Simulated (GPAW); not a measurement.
## Energy-loss spectra of HfB at finite momentum

What would EELS show for HfB at finite q?

Program: GPAW 26.7.0. Level of theory: DFT, revPBE, plane-wave PAW (GPAW data sets), scalar-relativistic, RPA, finite momentum transfer. Results are calculated unless marked as measured.

## 1. Set-up

The structure is cubic, space group Fm-3m (No. 225). The conventional cell has a = 4.620 Å, b = 4.620 Å, c = 4.620 Å, α = 90.00°, β = 90.00°, γ = 90.00°. Nearest to Hf lie 6 B at 2.31 Å. B has 6 Hf at 2.31 Å nearest. Farther neighbours are not listed.

## 2. Ground state

The self-consistent density comes first; it also tells whether there is a gap, which decides the occupations and the need for a Drude term.

This step: DFT, revPBE, plane-wave PAW (GPAW data sets), scalar-relativistic, ground state (GPAW 26.7.0).

gs.py reads:

```python
from ase import Atoms
from ase.dft.bandgap import bandgap
from gpaw import GPAW, PW, FermiDirac

atoms = Atoms(['Hf', 'B'],
              cell=[[0.000000000000, 2.310000000000, 2.310000000000],
                    [2.310000000000, 0.000000000000, 2.310000000000],
                    [2.310000000000, 2.310000000000, 0.000000000000]],
              scaled_positions=[[0.500000000000, 0.500000000000, 0.500000000000],
                                [0.000000000000, 0.000000000000, 0.000000000000]],
              pbc=[True, True, True])
atoms.calc = GPAW(mode=PW(500), xc='revPBE', kpts={'size': (8, 8, 8), 'gamma': True},
                  occupations=FermiDirac(0.05), maxiter=150, txt='gs.txt')
print('energy (eV)', atoms.get_potential_energy())
print('Fermi level (eV)', atoms.calc.get_fermi_level())
print('valence electrons', atoms.calc.get_number_of_electrons())
print('gap (eV)', bandgap(atoms.calc, output=None)[0])
print('direct gap (eV)', bandgap(atoms.calc, direct=True, output=None)[0])
atoms.calc.write('gs.gpw')
```

Started as:

```
OMP_NUM_THREADS=1 python gs.py
```

Numbers of over 12 decimals in the logs are rounded to 6 here.

The log of the run:

```text
__  _  _
 | _ |_)|_||  |
 |__||  | ||/\| - 26.7.0

Versions:
  Python: 3.12.14
  ASE:    3.29.0
  Numpy:  2.5.5
  Scipy:  1.18.1
  Libxc:  7.0.0

Input parameters:
  mode=PW(ecut=500.0),
  kpts=MonkhorstPack(size=(8, 8, 8), gamma=True),
  maxiter=150,
  occupations=Occupations(name='fermi-dirac', width=0.05, fixmagmom=False),
  xc=XC(name='revPBE')

Diagonalizing LCAO Hamiltonian
Converting LCAO to pw mode

[...]
| band index |      eig [eV] | occ [0-2] |
|          0 |       -49.141 |     2.000 |
|          1 |       -17.860 |     2.000 |
|          2 |       -17.860 |     2.000 |
[...]
|         11 |        14.741 |     0.000 |
|         12 |        14.741 |     0.000 |

No gap
No difference between direct/indirect transitions

--- standard output ---
energy (eV) -13.937600
Fermi level (eV) 10.570173
valence electrons 15.0
gap (eV) 0.0
direct gap (eV) 0.0
[key lines of the parts left out:]
Converged in 8 steps
Free energy:     -13.943091
dipole moment: (-7.107097, -7.107097, -7.107097)  # |e|*Ang
```

The job ended after 7.8 s (1 thread of Arm Neoverse V1, shared host; peak memory 0.13 GiB).

Read-outs, printed or worked out from the files:

| Property | Result |
| --- | --- |
| energy | -13.94 eV |
| Fermi energy | 10.57 eV |
| electrons | 15 |

There are states at the Fermi level within the smearing, so the occupations stay smeared.

## 3. Bands for the response

The response needs many more empty bands than the density does.

This step: DFT, revPBE, plane-wave PAW (GPAW data sets), scalar-relativistic, bands at fixed density (GPAW 26.7.0).

nscf.py reads:

```python
from ase.dft.bandgap import bandgap
from gpaw import GPAW, FermiDirac

calc = GPAW('gs.gpw').fixed_density(kpts={'size': (18, 18, 18), 'gamma': True}, nbands=29, convergence={'bands': 23},
                                    occupations=FermiDirac(0.05), txt='nscf.txt')
print('gap (eV)', bandgap(calc, output=None)[0])
print('direct gap (eV)', bandgap(calc, direct=True, output=None)[0])
print('top band over the Fermi level (eV)', min(calc.get_eigenvalues(kpt=k)[22] for k in range(len(calc.get_ibz_k_points()))) - calc.get_fermi_level())
calc.write('full.gpw', mode='all')
```

Started as:

```
OMP_NUM_THREADS=1 python nscf.py
```

The log of the run:

```text
Diagonalizing LCAO Hamiltonian
Converting LCAO to pw mode
convergence criteria:
- Maximum integral of absolute [eigenst]ate change: 4e-08 eV^2 / valence electron
maximum number of iterations: 150

SCF iterations
|iter     |      energy | eigst |  dens |
|iter:   1||             | +2.90 |       |
|iter:   2||             | +0.74 |       |
|iter:   3||             | -1.21 |       |
|iter:   4||             | -3.22 |       |
|iter:   5||             | -5.00 |       |
|iter:   6||             | -6.88 |       |
|iter:   7||             | -7.98c|       |
SCF steps: 7
  __  _  _
 | _ |_)|_||  |
 |__||  | ||/\| - 26.7.0

Versions:
  Python: 3.12.14
  ASE:    3.29.0
  Numpy:  2.5.5
  Scipy:  1.18.1
  Libxc:  7.0.0

Input parameters:
  mode=PW(ecut=500.0),
  convergence={'bands': 23},
  gpts=array([18, 18, 18]),
  kpts=MonkhorstPack(size=(18, 18, 18), gamma=True),
  maxiter=150,
  nbands=29,
  occupations=Occupations(name='fermi-dirac', width=0.05, fixmagmom=False),
  parallel={},
  xc=XC(name='revPBE')

--- standard output ---
gap (eV) 0.0
direct gap (eV) 0.0
top band over the Fermi level (eV) 29.691659
```

Run time: 64 s. Hardware: 1 thread; peak memory 0.22 GiB.

## 4. Loss at finite momentum

At finite momentum transfer the loss function −Im 1/ε shows plasmons and single-particle transitions.

This step: DFT, revPBE, plane-wave PAW (GPAW data sets), scalar-relativistic, RPA, finite momentum transfer (GPAW 26.7.0).

eels.py reads:

```python
import numpy as np
from gpaw.response.df import DielectricFunction

df = DielectricFunction('full.gpw', frequencies={'type': 'nonlinear', 'domega0': 0.03, 'omega2': 8},
                        ecut=50,
                        eta=0.1,
                        nbands=23,
                        txt='df.txt')
for i, q_c in enumerate([[0.0000000000, 0.0000000000, 0.0555555556], [0.0000000000, 0.0000000000, 0.1666666667], [0.0000000000, 0.0000000000, 0.3333333333], [0.0000000000, 0.0000000000, 0.5000000000], [0.0000000000, 0.0000000000, 0.7777777778], [0.0000000000, 0.0000000000, 1.0000000000]]):
    df.get_eels_spectrum(xc='RPA', q_c=np.array(q_c), filename=f'eels_{i}.csv')
```

Started as:

```
OMP_NUM_THREADS=1 python eels.py
```

The log of the run:

```text
Using integrator: PointIntegrator
NonLinearFrequencyDescriptor(from 0.000 to 94.979 eV, 536 points)
Nonperiodic BCs:  [False False False]
Using integrator: PointIntegrator
NonLinearFrequencyDescriptor(from 0.000 to 94.979 eV, 536 points)
Nonperiodic BCs:  [False False False]
Using integrator: PointIntegrator

Calculating chi0 body with:
    Ground state adapter containing:
    Number of spins: 1
    Number of kpoints: 5832
    Number of irreducible kpoints: 195
    Number of completely occupied states: 5
    Number of partially occupied states: 8

    Linear response parametrization:
    q_c: [0.0, 0.0, 0.0555555556]
    Number of frequency points: 536
    Planewave cutoff: 50.0
    Number of bands: 23
    Number of planewaves: 15
    Broadening (eta): 0.1

Integrating chi0 body.

Symmetries of q_c:
    Direct symmetries (Uq -> q): 6
    Indirect symmetries (TUq -> q): 0
In total 6 allowed symmetries.

1140 groups of equivalent kpoints. 80.452675% reduction.

Integral kind: spectral function
```

The job ended after 2.2 min (1 thread; peak memory 0.23 GiB).

Numbers from this step:

- centre of weight of the strongest loss peak in the window: 22.94 eV

The loss function −Im 1/ε(q,E) has structure finer than the step of the table below, so its rows give means over 2 eV, whole bins alone (the curve runs from 0 to 29.7 eV). Peaks (eV: height): q = 0.13 Å⁻¹ 21.1: 2.66, 23.7: 3.11; q = 0.39 Å⁻¹ 21.2: 2.01, 23.9: 2.79; q = 0.79 Å⁻¹ 21.2: 1.51, 25.3: 1.81; q = 1.18 Å⁻¹ 21.2: 1.10, 25.4: 1.27; q = 1.83 Å⁻¹ 10.3: 0.311, 22.7: 0.595, 25.8: 0.621, 28.2: 0.609.

The momentum lies along (0.58, 0.58, -0.58); shown as far as the bands summed reach, 30 eV; sum at mesh points, not converged in k. Loss function −Im 1/ε(q,E) against energy loss; means over each step:

| energy loss (eV) | q = 0.13 Å⁻¹ | q = 0.39 Å⁻¹ | q = 0.79 Å⁻¹ | q = 1.18 Å⁻¹ | q = 1.83 Å⁻¹ |
| --- | --- | --- | --- | --- | --- |
| 2 | 0.0641 | 0.0483 | 0.0415 | 0.0463 | 0.0395 |
| 4 | 0.107 | 0.0974 | 0.0712 | 0.0630 | 0.0517 |
| 6 | 0.132 | 0.142 | 0.128 | 0.0984 | 0.0680 |
| 8 | 0.169 | 0.172 | 0.178 | 0.196 | 0.139 |
| 10 | 0.215 | 0.235 | 0.297 | 0.286 | 0.270 |
| 12 | 0.233 | 0.243 | 0.263 | 0.277 | 0.207 |
| 14 | 0.268 | 0.290 | 0.353 | 0.368 | 0.256 |
| 16 | 0.653 | 0.595 | 0.501 | 0.425 | 0.258 |
| 18 | 0.946 | 0.892 | 0.754 | 0.587 | 0.421 |
| 20 | 1.54 | 1.56 | 1.22 | 0.848 | 0.543 |
| 22 | 2.09 | 1.77 | 1.36 | 0.934 | 0.551 |
| 24 | 2.64 | 2.34 | 1.62 | 1.04 | 0.491 |
| 26 | 0.852 | 1.20 | 1.50 | 1.18 | 0.559 |
| 28 | 0.346 | 0.411 | 0.642 | 0.853 | 0.541 |

## 5. A changed input

In this try the input is made faulty on purpose, to show what that does.

eels.py reads:

```python
import numpy as np
from gpaw.response.df import DielectricFunction

df = DielectricFunction('full.gpw', frequencies={'type': 'nonlinear', 'domega0': 0.03, 'omega2': 8},
                        ecut=50,
                        eta=0.1,
                        nbands=23,
                        txt='df.txt')
for i, q_c in enumerate([[0.0137000000, 0.0000000000, 0.0000000000]]):
    df.get_eels_spectrum(xc='RPA', q_c=np.array(q_c), filename=f'eels_{i}.csv')
```

Started as:

```
OMP_NUM_THREADS=1 python eels.py
```

The log of the run:

```text
Using integrator: PointIntegrator
NonLinearFrequencyDescriptor(from 0.000 to 94.979 eV, 536 points)
Nonperiodic BCs:  [False False False]
Using integrator: PointIntegrator
NonLinearFrequencyDescriptor(from 0.000 to 94.979 eV, 536 points)
Nonperiodic BCs:  [False False False]
Using integrator: PointIntegrator

Calculating chi0 body with:
    Ground state adapter containing:
    Number of spins: 1
    Number of kpoints: 5832
    Number of irreducible kpoints: 195
    Number of completely occupied states: 5
    Number of partially occupied states: 8

    Linear response parametrization:
    q_c: [0.0137, 0.0, 0.0]
    Number of frequency points: 536
    Planewave cutoff: 50.0
    Number of bands: 23
    Number of planewaves: 15
    Broadening (eta): 0.1

Integrating chi0 body.

Symmetries of q_c:
    Direct symmetries (Uq -> q): 6
    Indirect symmetries (TUq -> q): 0
In total 6 allowed symmetries.

1140 groups of equivalent kpoints. 80.452675% reduction.

Integral kind: spectral function

--- standard output ---
[traceback left out]
ValueError: Requested k-point is not on the grid. Please check that your q-points of interest are commensurate with the k-point grid.
```

Run time: 2.3 s. Hardware: 1 thread; peak memory 0.21 GiB.

The run ended with an error.

The program's message: “ValueError: Requested k-point is not on the grid. Please check that your q-points of interest are commensurate with the k-point grid.”

The fault put into the input: a momentum transfer that is no difference of mesh points.

The cure is to go back to the base run's input.

## 6. Summary of results

| Property | Result |
| --- | --- |
| centre of weight of the strongest loss peak in the window (loss at finite momentum, q = 0.13 per Å) | 22.9 eV |

**Reading.** At q = 0.13 Å⁻¹ the loss function has distinct maxima near 16.2 eV, 21.1 eV and 23.7 eV. Heights and fine structure depend on the k-mesh and the broadening typed. Spin-orbit coupling is left out although heavy atoms are present. The window ends at 30 eV, and stronger loss can lie above it. 

[Machine, clock and banner lines and Python warnings are left out of the logs.]

[Logs are printed without paths, hosts, clocks, repeated set-up lines and the standing remarks that a program may print on its own settings, such as how far it seeks lower states.]

[Hosts, paths, dates, database ids (printed as entryN), source tags and the programs' standing remarks are cut or masked in the printed files.]
